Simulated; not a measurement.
```
! title: Doping CoTe2 (P-3m1) with electrons and holes
! method: DFT PBEsol, scalar-relativistic, plane waves, PAW; PAW set soft_1
! program: unnamed code
! settings of one run: cutoff 420 eV, 6×6×4 k-mesh, Methfessel-Paxton occupations, smearing width 0.2 eV, 12×12×8 scattering mesh, 3×3×2 q-mesh, PAW set soft 1
! cost: 10 runs, 66 min in all on 4 threads of Arm Neoverse V1, shared host (the runs of this entry)
! notes: This run has no spin polarisation, although Co can carry a moment. The program’s warnings: eigensolver not converged. The crystal may be a metal at this level alone. The resistivity is not converged: the component that moves most changes by 29 % between the two finest meshes at 300 K. The cell is held at the neutral lattice, and the background stands in for dopants, which would also scatter. This may be a metal at this level alone: the functional, the spin order or a missing U can close a gap that the real material has. In the run quoted no mode is imaginary at the wavevectors of the 3×3×2 mesh; [rest of the remark cut]
! run: PBEsol, q 3×3×2, k 6×6×4, scattering 12×12×8
! coupling constant λ: 0.469
! log mean phonon energy ħω_log: 11.9 meV
! states at the Fermi level: 0.716 states/eV/spin/cell
! resistivity at 300 K: 19.6, 19.6, 41.1 μΩ cm (xx, yy, zz)
! Drude plasma energy: 5.12, 5.12, 3.54 eV (xx, yy, zz)
! resistivity times mean free path: 11.9, 11.9, 25.5 × 10⁻¹⁶ Ω m² (xx, yy, zz)
! Hall coefficient at 300 K: 3.5, 3.5, 9.3 (field along x, y, z) × 10⁻¹¹ m³/C
! change between its two finest scattering meshes: λ 1 %, resistivity at 300 K 29 %
! time of that run: 8.5 min
! -0.6 electrons a cell: N(E_F), λ, ρ(300 K): 1.10 states/eV a spin, 1.21, 61.6 μΩ cm
! -0.3 electrons a cell: N(E_F), λ, ρ(300 K): 0.851 states/eV a spin, 0.607, 33.4 μΩ cm
! -0.15 electrons a cell: N(E_F), λ, ρ(300 K): 0.770 states/eV a spin, 0.518, 29.0 μΩ cm
! +0 electrons a cell: N(E_F), λ, ρ(300 K): 0.716 states/eV a spin, 0.469, 26.8 μΩ cm
! +0.15 electrons a cell: N(E_F), λ, ρ(300 K): 0.661 states/eV a spin, 0.443, 26.0 μΩ cm
! +0.3 electrons a cell: N(E_F), λ, ρ(300 K): 0.661 states/eV a spin, 0.497, 29.2 μΩ cm
! +0.6 electrons a cell: N(E_F), λ, ρ(300 K): 0.441 states/eV a spin, 0.242, 19.6 μΩ cm
CELL_PARAMETERS angstrom
3.72805 0.00000 0.00000
-1.86403 3.22859 0.00000
0.00000 0.00000 5.37907
ATOMIC_POSITIONS crystal
Co 0.00000 0.00000 0.00000
Te 0.66667 0.33333 0.75693
Te 0.33333 0.66667 0.24307
```

[Logs are printed without paths, hosts, clocks, repeated set-up lines and the standing remarks that a program may print on its own settings, such as how far it seeks lower states.]

[Hosts, paths, dates, database ids (printed as entryN), source tags and the programs' standing remarks are cut or masked in the printed files.]
